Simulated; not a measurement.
# The self-interstitial Zn_i (4-fold void) in ZnP2O6 (C2/c) at charge 0

Wanted: the geometry of Zn_i (4-fold void) at charge 0 in ZnP2O6 (C2/c), and the states that it brings. We take a cell of 72 host atoms with 1 Zn put in.

Method: plane-wave PAW DFT, PBEsol; relaxation and single points of a defect supercell.

## Step 1: Set-up

The cell holds 73 atoms: 9 Zn, 16 P and 48 O. Cell: a = 10.196 Å, b = 9.464 Å, c = 13.214 Å, α = 50.2°, β = 61.9°, γ = 84.4°. It derives from ZnP2O6 (space group C2/c). Nearest the centre at fractional (0.968, 0.282, 0.218): Zn73 at 0.00 Å, O63 at 2.28 Å, O59 at 2.28 Å, O35 at 2.29 Å, O37 at 2.29 Å, O47 at 2.57 Å, O41 at 2.57 Å, P19 at 2.82 Å.

The host's dielectric constants go in as inputs: (2.92, 3.00, 2.95) for the electrons alone, principal values (6.01, 7.97, 7.97) with the ions, from a response run on this crystal (DFPT, PBEsol) at that run's own cell.

The cell's shortest repeat is 9.5 Å.

## Step 2: Relaxation, PBEsol

Random displacements of about 0.05 Å break the site symmetry at the start, so that the relaxation can reach a distorted minimum if there is one. Forces are taken at one point at (¼, ¼, ¼).

File q0.relax/input.yaml:

```yaml
crystal:
  lattice:
    - [-1.57311879, 8.88955154, 4.73855647]
    - [8.20324943, 0.0, 4.7203215]
    - [9.77636822, 8.88955154, -0.01823498]
  atoms:
    - { symbol: Zn, position: [0.18413438, 0.06586562, 0.43413438] }
    - { symbol: Zn, position: [0.18413438, 0.06586562, 0.93413438] }
    - { symbol: Zn, position: [0.68413438, 0.56586562, 0.43413438] }
    - { symbol: Zn, position: [0.68413438, 0.56586562, 0.93413438] }
    - { symbol: Zn, position: [0.31586562, 0.43413438, 0.06586562] }
    - { symbol: Zn, position: [0.31586562, 0.43413438, 0.56586562] }
    - { symbol: Zn, position: [0.81586562, 0.93413438, 0.06586562] }
    - { symbol: Zn, position: [0.81586562, 0.93413438, 0.56586562] }
    - { symbol: P, position: [0.21996012, 0.02428816, 0.1899619] }
    - { symbol: P, position: [0.21996012, 0.02428816, 0.6899619] }
    - { symbol: P, position: [0.71996012, 0.52428816, 0.1899619] }
    - { symbol: P, position: [0.71996012, 0.52428816, 0.6899619] }
    - { symbol: P, position: [0.4399619, 0.81578982, 0.46996012] }
    - { symbol: P, position: [0.4399619, 0.81578982, 0.96996012] }
    - { symbol: P, position: [0.9399619, 0.31578982, 0.46996012] }
    - { symbol: P, position: [0.9399619, 0.31578982, 0.96996012] }
    - { symbol: P, position: [0.28003988, 0.47571184, 0.3100381] }
    - { symbol: P, position: [0.28003988, 0.47571184, 0.8100381] }
    - { symbol: P, position: [0.78003988, 0.97571184, 0.3100381] }
    - { symbol: P, position: [0.78003988, 0.97571184, 0.8100381] }
    - { symbol: P, position: [0.0600381, 0.68421018, 0.03003988] }
    - { symbol: P, position: [0.0600381, 0.68421018, 0.53003988] }
    - { symbol: P, position: [0.5600381, 0.18421018, 0.03003988] }
    - { symbol: P, position: [0.5600381, 0.18421018, 0.53003988] }
    - { symbol: O, position: [0.14922367, 0.0433204, 0.10707653] }
    - { symbol: O, position: [0.14922367, 0.0433204, 0.60707653] }
    - { symbol: O, position: [0.64922367, 0.5433204, 0.10707653] }
    - { symbol: O, position: [0.64922367, 0.5433204, 0.60707653] }
    - { symbol: O, position: [0.35707653, 0.95037941, 0.39922367] }
    - { symbol: O, position: [0.35707653, 0.95037941, 0.89922367] }
    - { symbol: O, position: [0.85707653, 0.45037941, 0.39922367] }
    - { symbol: O, position: [0.85707653, 0.45037941, 0.89922367] }
    - { symbol: O, position: [0.35077633, 0.4566796, 0.39292347] }
    - { symbol: O, position: [0.35077633, 0.4566796, 0.89292347] }
    - { symbol: O, position: [0.85077633, 0.9566796, 0.39292347] }
    - { symbol: O, position: [0.85077633, 0.9566796, 0.89292347] }
    - { symbol: O, position: [0.14292347, 0.54962059, 0.10077633] }
    - { symbol: O, position: [0.14292347, 0.54962059, 0.60077633] }
    - { symbol: O, position: [0.64292347, 0.04962059, 0.10077633] }
    - { symbol: O, position: [0.64292347, 0.04962059, 0.60077633] }
    - { symbol: O, position: [0.19737734, 0.14712822, 0.22947684] }
    - { symbol: O, position: [0.19737734, 0.14712822, 0.72947684] }
    - { symbol: O, position: [0.69737734, 0.64712822, 0.22947684] }
    - { symbol: O, position: [0.69737734, 0.64712822, 0.72947684] }
    - { symbol: O, position: [0.47947684, 0.6760176, 0.44737734] }
    - { symbol: O, position: [0.47947684, 0.6760176, 0.94737734] }
    - { symbol: O, position: [0.97947684, 0.1760176, 0.44737734] }
    - { symbol: O, position: [0.97947684, 0.1760176, 0.94737734] }
    - { symbol: O, position: [0.09663666, 0.44198595, 0.40989306] }
    - { symbol: O, position: [0.09663666, 0.44198595, 0.90989306] }
    - { symbol: O, position: [0.59663666, 0.94198595, 0.40989306] }
    - { symbol: O, position: [0.59663666, 0.94198595, 0.90989306] }
    - { symbol: O, position: [0.15989306, 0.80148433, 0.34663666] }
    - { symbol: O, position: [0.15989306, 0.80148433, 0.84663666] }
    - { symbol: O, position: [0.65989306, 0.30148433, 0.34663666] }
    - { symbol: O, position: [0.65989306, 0.30148433, 0.84663666] }
    - { symbol: O, position: [0.40336334, 0.05801405, 0.09010694] }
    - { symbol: O, position: [0.40336334, 0.05801405, 0.59010694] }
    - { symbol: O, position: [0.90336334, 0.55801405, 0.09010694] }
    - { symbol: O, position: [0.90336334, 0.55801405, 0.59010694] }
    - { symbol: O, position: [0.34010694, 0.69851567, 0.15336334] }
    - { symbol: O, position: [0.34010694, 0.69851567, 0.65336334] }
    - { symbol: O, position: [0.84010694, 0.19851567, 0.15336334] }
    - { symbol: O, position: [0.84010694, 0.19851567, 0.65336334] }
    - { symbol: O, position: [0.02052316, 0.8239824, 0.05262266] }
    - { symbol: O, position: [0.02052316, 0.8239824, 0.55262266] }
    - { symbol: O, position: [0.52052316, 0.3239824, 0.05262266] }
    - { symbol: O, position: [0.52052316, 0.3239824, 0.55262266] }
    - { symbol: O, position: [0.30262266, 0.35287178, 0.27052316] }
    - { symbol: O, position: [0.30262266, 0.35287178, 0.77052316] }
    - { symbol: O, position: [0.80262266, 0.85287178, 0.27052316] }
    - { symbol: O, position: [0.80262266, 0.85287178, 0.77052316] }
    - { symbol: Zn, position: [0.968488, 0.281512, 0.218488] }
  host:
    repeats: [1, 1, 1]
    atoms:
      - { symbol: Zn, position: [0.18413438, 0.06586562, 0.43413438] }
      - { symbol: Zn, position: [0.18413438, 0.06586562, 0.93413438] }
      # ... 70 more atoms of the perfect host
basis:
  ecutwfc: 420
  xc_grid: 2
hamiltonian:
  xc: pbesol
kpoints:
  mp_grid: { grid: [1, 1, 1], shift: [0.25, 0.25, 0.25] }
scf:
  occupations: { method: fixed }
  max_iter: 100
output:
  forces: true
  charged_corrections:
    epsilon: [2.92, 3.0, 2.95]
    static_epsilon: [[6.07, 0.0, -0.33], [0.0, 7.97, 0.0], [-0.33, 0.0, 7.91]]
    defect_position: [0.968488, 0.281512, 0.218488]
relax:
  f_tol: 0.02
  max_steps: 80
  random_displacement: { amplitude: 0.05, seed: 283 }
checkpoint:
  write: "../q0.relax.run"
  compress: false
  write_wavefunctions: true
  write_every: 100000
```

On the command line:

```
> dft run input.yaml --threads 4 --pin off --max-ram 7536MiB --backend cpu --events-out ev --progress --plain --runs-dir out
```

Numbers of over 12 decimals in the logs are rounded to 6 here.

What it wrote:

```text
[... repeated set-up lines and file paths are left out, and long positions are rounded to six places ...]
Engine: dft, x86_64-unknown-linux-gnu
Pseudopotentials: kind: paw
Pseudopotential: Zn, paw, valence charge 12, recommended cutoff 420 eV (normal), Zn.paw
Pseudopotential: P, paw, valence charge 5, recommended cutoff 420 eV (normal), P.paw
Pseudopotential: O, paw, valence charge 6, recommended cutoff 420 eV (normal), O.paw
Functional definition: PBEsol
  exchange = pbesol_x
  correlation = pbesol_c
Crystal: 73 atoms, lattice volume = 823.122 Å³
Basis set: ecut = 420 eV, 16069 PW (Γ), exchange–correlation on 144×128×180 points (8 copies of the dense FFT grid, shifted against one another)
Bands: 311, of which v1, the nominal top of the filled ones, is band 238 counted from 1 (237 counted from 0)
Symmetry: 1 space group operations
k-points: 1
Non-local potential: Zn, projectors of the file, l = 0: 2, l = 1: 2, l = 2: 3, l = 3: 1
Non-local potential: P, projectors of the file, l = 0: 2, l = 1: 2, l = 2: 2
Non-local potential: O, projectors of the file, l = 0: 2, l = 1: 2, l = 2: 1
PAW form: soft (Blöchl's): semilocal exchange-correlation on the pseudo side does not see the compensation charge
PAW frozen core: Zn, regenerated for the run's functional, and the local potential with it (the file was generated under x = pbe(κ = 0.804, μ = 0.219515), c = pbe(β = 0.066725))
PAW frozen core: P, regenerated for the run's functional, and the local potential with it (the file was generated under x = pbe(κ = 0.804, μ = 0.219515), c = pbe(β = 0.066725))
PAW frozen core: O, regenerated for the run's functional, and the local potential with it (the file was generated under x = pbe(κ = 0.804, μ = 0.219515), c = pbe(β = 0.066725))
PAW one-centre angular grid: Zn, 590 points (default); XC on 64 Gauss nodes
PAW one-centre angular grid: P, 110 points (default); XC on 64 Gauss nodes
PAW one-centre angular grid: O, 110 points (default); XC on 64 Gauss nodes
Initial density: superposition of atomic densities (neutral atoms: chi_scale 0, normalization atom), corrected by the library's trained network
Initial wavefunctions: pseudopotential atomic-orbital guess
Functional: x = pbesol(κ = 0.804, μ = 0.123457), c = pbesol(β = 0.046)
SCF iter   1: F=—  HF=-68310.639282 eV  |F-HF|=—  |Δ(HF+E_count)|=         —  Δρ=1.78e-2  dr2=5.33e0  ethr=1.77e-3  ⟨swp⟩=8.0  Hψ=1101  notcnv=0  defer=71
preconditioner: auto → Resta (q_TF=auto, 2.490 Å⁻¹)  ε∞=4.2  [insulator: Δε(μ)=2.299 eV  Ē_g=15.825 eV  n_scr=208 (ndim 8)  ℏωp=28.2 eV  f_vac=0.091  ε∞_Penn≈4.2]
SCF iter   2: F=—  HF=-68309.337942 eV  |F-HF|=—  |Δ(HF+E_count)|=    1.30e0  Δρ=7.08e-3  dr2=8.93e-1  ethr=1.12e-3  ⟨swp⟩=4.0  Hψ=419  notcnv=0  defer=70
SCF iter   3: F=—  HF=-68309.102047 eV  |F-HF|=—  |Δ(HF+E_count)|=   2.36e-1  Δρ=2.74e-3  dr2=1.25e-1  ethr=1.88e-4  ⟨swp⟩=3.0  Hψ=482  notcnv=0  defer=71
SCF iter   4: F=—  HF=-68309.083044 eV  |F-HF|=—  |Δ(HF+E_count)|=   1.90e-2  Δρ=1.46e-3  dr2=3.03e-2  ethr=2.62e-5  ⟨swp⟩=4.0  Hψ=422  notcnv=0  defer=71
SCF iter   5: F=—  HF=-68309.077589 eV  |F-HF|=—  |Δ(HF+E_count)|=   5.45e-3  Δρ=6.89e-4  dr2=3.76e-3  ethr=6.37e-6  ⟨swp⟩=3.0  Hψ=486  notcnv=0  defer=71
SCF iter   6: F=—  HF=-68309.077850 eV  |F-HF|=—  |Δ(HF+E_count)|=   2.61e-4  Δρ=3.49e-4  dr2=1.34e-3  ethr=7.89e-7  ⟨swp⟩=3.0  Hψ=440  notcnv=0  defer=71
SCF iter   7: F=—  HF=-68309.077747 eV  |F-HF|=—  |Δ(HF+E_count)|=   1.03e-4  Δρ=8.84e-5  dr2=1.64e-4  ethr=2.81e-7  ⟨swp⟩=3.0  Hψ=435  notcnv=0  defer=71
SCF iter   8: F=—  HF=-68309.077780 eV  |F-HF|=—  |Δ(HF+E_count)|=   3.31e-5  Δρ=5.37e-5  dr2=6.72e-5  ethr=3.44e-8  ⟨swp⟩=3.0  Hψ=464  notcnv=0  defer=71
SCF iter   9: F=-68309.077769 eV  HF=-68309.077773 eV  |F-HF|=4.09e-6  |Δ(HF+E_count)|=   7.10e-6  Δρ=2.35e-5  dr2=5.96e-6  ethr=2.10e-9  ⟨swp⟩=4.0  Hψ=1170  notcnv=0
SCF 1 converged in 9 iterations: F = -68309.077769 eV  dr2 = 5.96e-6
  greatest PAW one-centre occupation: 0.993 electrons in one spin orbital (limit 2), on the Zn atom at site 5 (counted from 0), in its partial waves of l = 2
relax step   1: F+E_penalty+E_count = -68309.07776880 eV  Δ(F+E_penalty+E_count) = +0.000e0 eV  max|allowed force component| = 5.133e0 eV/Å  Δτ_max = 0.0000 Å  (9 SCF iters, dr2 threshold 1.00e-5 eV, accepted)
[... the SCF cycles and remarks between the steps are left out from here to the last step ...]
relax step   2: F+E_penalty+E_count = -68311.48608251 eV  Δ(F+E_penalty+E_count) = -2.408e0 eV  max|allowed force component| = 3.229e0 eV/Å  Δτ_max = 0.0999 Å  (7 SCF iters, dr2 threshold 1.00e-4 eV, accepted)
relax step   3: F+E_penalty+E_count = -68312.86301259 eV  Δ(F+E_penalty+E_count) = -1.377e0 eV  max|allowed force component| = 1.017e0 eV/Å  Δτ_max = 0.2000 Å  (7 SCF iters, dr2 threshold 1.00e-4 eV, accepted)
relax step   4: F+E_penalty+E_count = -68313.14206590 eV  Δ(F+E_penalty+E_count) = -2.791e-1 eV  max|allowed force component| = 4.152e-1 eV/Å  Δτ_max = 0.1948 Å  (7 SCF iters, dr2 threshold 1.00e-4 eV, accepted)
relax step   5: F+E_penalty+E_count = -68313.14366774 eV  Δ(F+E_penalty+E_count) = -1.602e-3 eV  max|allowed force component| = 5.326e-1 eV/Å  Δτ_max = 0.1034 Å  (7 SCF iters, dr2 threshold 1.71e-5 eV, accepted)
relax step   6: F+E_penalty+E_count = -68313.21431584 eV  Δ(F+E_penalty+E_count) = -7.065e-2 eV  max|allowed force component| = 1.169e-1 eV/Å  Δτ_max = 0.0550 Å  (6 SCF iters, dr2 threshold 4.73e-5 eV, accepted)
relax step   7: F+E_penalty+E_count = -68313.21922831 eV  Δ(F+E_penalty+E_count) = -4.912e-3 eV  max|allowed force component| = 5.118e-2 eV/Å  Δτ_max = 0.0116 Å  (7 SCF iters, dr2 threshold 8.55e-7 eV, accepted)
relax step   8: F+E_penalty+E_count = -68313.22262438 eV  Δ(F+E_penalty+E_count) = -3.396e-3 eV  max|allowed force component| = 4.424e-2 eV/Å  Δτ_max = 0.0116 Å  (8 SCF iters, accepted)
relax step   9: F+E_penalty+E_count = -68313.22833686 eV  Δ(F+E_penalty+E_count) = -5.712e-3 eV  max|allowed force component| = 8.653e-2 eV/Å  Δτ_max = 0.0363 Å  (9 SCF iters, accepted)
relax step  10: F+E_penalty+E_count = -68313.23642164 eV  Δ(F+E_penalty+E_count) = -8.085e-3 eV  max|allowed force component| = 1.798e-1 eV/Å  Δτ_max = 0.0887 Å  (7 SCF iters, dr2 threshold 5.60e-6 eV, accepted)
relax step  11: F+E_penalty+E_count = -68313.24709255 eV  Δ(F+E_penalty+E_count) = -1.067e-2 eV  max|allowed force component| = 1.792e-1 eV/Å  Δτ_max = 0.0405 Å  (6 SCF iters, dr2 threshold 3.23e-5 eV, accepted)
relax step  12: F+E_penalty+E_count = -68313.26913805 eV  Δ(F+E_penalty+E_count) = -2.205e-2 eV  max|allowed force component| = 2.245e-1 eV/Å  Δτ_max = 0.1391 Å  (7 SCF iters, dr2 threshold 3.19e-5 eV, accepted)
relax step  13: F+E_penalty+E_count = -68313.27058043 eV  Δ(F+E_penalty+E_count) = -1.442e-3 eV  max|allowed force component| = 2.899e-1 eV/Å  Δτ_max = 0.0769 Å  (6 SCF iters, dr2 threshold 5.00e-5 eV, accepted)
relax step  14: F+E_penalty+E_count = -68313.22887268 eV  Δ(F+E_penalty+E_count) = +4.171e-2 eV  max|allowed force component| = 2.919e-1 eV/Å  Δτ_max = 0.2000 Å  (7 SCF iters, dr2 threshold 8.41e-5 eV, rejected (line search))
relax step  15: F+E_penalty+E_count = -68313.28642542 eV  Δ(F+E_penalty+E_count) = -1.584e-2 eV  max|allowed force component| = 1.575e-1 eV/Å  Δτ_max = 0.0779 Å  (10 SCF iters, accepted)
relax step  16: F+E_penalty+E_count = -68313.25107797 eV  Δ(F+E_penalty+E_count) = +3.535e-2 eV  max|allowed force component| = 2.218e-1 eV/Å  Δτ_max = 0.1000 Å  (7 SCF iters, dr2 threshold 7.32e-6 eV, rejected (line search))
relax step  17: F+E_penalty+E_count = -68313.29216118 eV  Δ(F+E_penalty+E_count) = -5.736e-3 eV  max|allowed force component| = 5.179e-2 eV/Å  Δτ_max = 0.0310 Å  (10 SCF iters, accepted)
relax step  18: F+E_penalty+E_count = -68313.28877251 eV  Δ(F+E_penalty+E_count) = +3.389e-3 eV  max|allowed force component| = 1.038e-1 eV/Å  Δτ_max = 0.0500 Å  (9 SCF iters, rejected (line search))
relax step  19: F+E_penalty+E_count = -68313.29440275 eV  Δ(F+E_penalty+E_count) = -2.242e-3 eV  max|allowed force component| = 2.815e-2 eV/Å  Δτ_max = 0.0118 Å  (9 SCF iters, accepted)
SCF iter   1: F=—  HF=-68313.295574 eV  |F-HF|=—  |Δ(HF+E_count)|=         —  Δρ=7.15e-4  dr2=1.74e-3  ethr=6.14e-6  ⟨swp⟩=5.0  Hψ=625  notcnv=0  defer=71
SCF iter   2: F=—  HF=-68313.295077 eV  |F-HF|=—  |Δ(HF+E_count)|=   4.97e-4  Δρ=3.60e-4  dr2=4.48e-4  ethr=3.66e-7  ⟨swp⟩=2.0  Hψ=448  notcnv=0  defer=71
SCF iter   3: F=—  HF=-68313.294929 eV  |F-HF|=—  |Δ(HF+E_count)|=   1.48e-4  Δρ=6.07e-5  dr2=2.02e-5  ethr=9.40e-8  ⟨swp⟩=2.0  Hψ=432  notcnv=0  defer=71
SCF iter   4: F=—  HF=-68313.294947 eV  |F-HF|=—  |Δ(HF+E_count)|=   1.81e-5  Δρ=2.84e-5  dr2=4.68e-6  ethr=4.24e-9  ⟨swp⟩=3.0  Hψ=538  notcnv=0  defer=71
SCF iter   5: F=—  HF=-68313.294947 eV  |F-HF|=—  |Δ(HF+E_count)|=   3.97e-7  Δρ=1.02e-5  dr2=7.62e-7  ethr=9.83e-10  ⟨swp⟩=3.0  Hψ=452  notcnv=0  defer=71
SCF iter   6: F=—  HF=-68313.294947 eV  |F-HF|=—  |Δ(HF+E_count)|=   9.70e-8  Δρ=3.48e-6  dr2=1.10e-7  ethr=1.60e-10  ⟨swp⟩=3.0  Hψ=556  notcnv=0  defer=67
SCF iter   7: F=-68313.294947 eV  HF=-68313.294947 eV  |F-HF|=7.31e-9  |Δ(HF+E_count)|=   1.33e-8  Δρ=1.48e-6  dr2=2.25e-8  ethr=2.10e-11  ⟨swp⟩=5.0  Hψ=954  notcnv=0
SCF 20 converged in 7 iterations: F = -68313.294947 eV  dr2 = 2.25e-8
relax step  20: F+E_penalty+E_count = -68313.29494698 eV  Δ(F+E_penalty+E_count) = -5.442e-4 eV  max|allowed force component| = 8.829e-3 eV/Å  Δτ_max = 0.0080 Å  (7 SCF iters, accepted)
NSCF: frozen V_eff on 1 k-points
the band table was solved once a step of the walk had ended and its energy, with any forces and stress, was formed, with the checks that follow a solve (1443 applications of the Hamiltonian). They found nothing against the state; [...]
SCF converged after 7 iterations
Free energy (F): -68313.294947 eV
Harris-Foulkes:  -68313.294947 eV  (|F-HF|=7.31e-9)
Internal energy: -68313.294947 eV  (E = F + TS)
E sigma→0 (E₀):  -68313.294947 eV
Fermi energy:    7.879750 eV
--- Per-component energies (eV) ---
  E_band       = -994.473407
  E_kinetic    = 10939.546731
  E_local      = -39476.685804  (includes V_loc(G=0)·N_el)
  E_nonlocal   = 8421.293804
  E_hartree    = 15306.486857
  E_xc         = -5714.333543
  E_vxc        = -5958.086035  (∫ρ·V_xc dr)
  E_paw        = -32381.795288  (= ΣΔE_a)
  E_vpaw       = -5533.627191  (= ΣTr[D̂ρ^β])
  E_aug_tail   = 0.116403  (compensation charges beyond the density's cutoff)
  E_ewald      = -25417.531657
  E_core_change = 9.607551  (= ΣΔE_core)
  E_smearing   = -0.000000  (= −TS)
  E_closure    = -0.000000  (closes the sum)
  Σ components = -68313.294947   (vs F -68313.294947, Δ=0.00e0)
--- Forces (eV/Å), atoms counted from 1 ---
  atom   1  Zn    -0.00221023    -0.00235965    -0.00163943
  atom   2  Zn     0.00080399    -0.00139473     0.00010435
  [... 16 atoms left out ...]
  atom  19  P      0.00531119     0.00659078    -0.00381662
  [... 1 atom left out ...]
  atom  21  P     -0.00246623     0.00706239    -0.00169578
  [... 13 atoms left out ...]
  atom  35  O     -0.00192695    -0.00181989     0.00090021
  [... 1 atom left out ...]
  atom  37  O     -0.00362383    -0.00285384    -0.00022686
  [... 3 atoms left out ...]
  atom  41  O     -0.00003176     0.00323720    -0.00052174
  [... 5 atoms left out ...]
  atom  47  O      0.00101439     0.00606485     0.00061656
  [... 7 atoms left out ...]
  atom  55  O      0.00077321    -0.00250119    -0.00342239
  [... 3 atoms left out ...]
  atom  59  O     -0.00063633    -0.00226325    -0.00325088
  [... 3 atoms left out ...]
  atom  63  O      0.00026639     0.00135055     0.00061158
  [... 9 atoms left out ...]
  atom  73  Zn    -0.00212283    -0.00231332    -0.00309584
  max |Σ_I F_I| component: 6.96e-5 eV/Å
--- Band table (eV) ---
  k-point 0: bands = ["-17.0999", "-17.0108", "-16.9479", "-16.8688", [... 303 left out ...] "15.6613", "15.7258", "15.7825", "15.8438"]
--- Relaxed structure (20 steps of the walk, 17 accepted, 0 SCFs on fresh bases) ---
  F+E_penalty+E_count = -68313.29494698 eV   max|allowed force component| = 8.829e-3 eV/Å
  atoms:
    - { symbol: Zn, position: [0.190115, 0.061547, 0.433774] }
    - { symbol: Zn, position: [0.185824, 0.072905, 0.934745] }
    [... 16 atoms left out ...]
    - { symbol: P, position: [0.778547, 0.978809, 0.306717] }
    [... 1 atom left out ...]
    - { symbol: P, position: [0.057834, 0.710646, 0.027492] }
    [... 13 atoms left out ...]
    - { symbol: O, position: [0.851271, 0.970017, 0.386459] }
    [... 1 atom left out ...]
    - { symbol: O, position: [0.146272, 0.607241, 0.103520] }
    [... 3 atoms left out ...]
    - { symbol: O, position: [0.213570, 0.113894, 0.244707] }
    [... 5 atoms left out ...]
    - { symbol: O, position: [0.976321, 0.169930, 0.451782] }
    [... 7 atoms left out ...]
    - { symbol: O, position: [0.664839, 0.304945, 0.344468] }
    [... 3 atoms left out ...]
    - { symbol: O, position: [0.906261, 0.572632, 0.089928] }
    [... 3 atoms left out ...]
    - { symbol: O, position: [0.835618, 0.201825, 0.149844] }
    [... 9 atoms left out ...]
    - { symbol: Zn, position: [1.021599, 0.264709, 0.211507] }
```

It took 3.8 min on 4 threads of Intel Xeon Platinum 8259CL at 2.50GHz (Skylake/Cascade Lake), shared host; peak memory 1.8 GiB; 14 min of CPU time.

(Part 1 of 2 ends here.)

[Logs are printed without paths, hosts, clocks, repeated set-up lines and the standing remarks that a program may print on its own settings, such as how far it seeks lower states.]

[Hosts, paths, dates, database ids (printed as entryN), source tags and the programs' standing remarks are cut or masked in the printed files.]

[A defect's name tells the site on which it was built; relaxed atoms can leave that site.]

[For some hosts the program warned that the k-mesh of the response run may be too coarse for force constants and the static dielectric constant; such warnings are not shown here.]
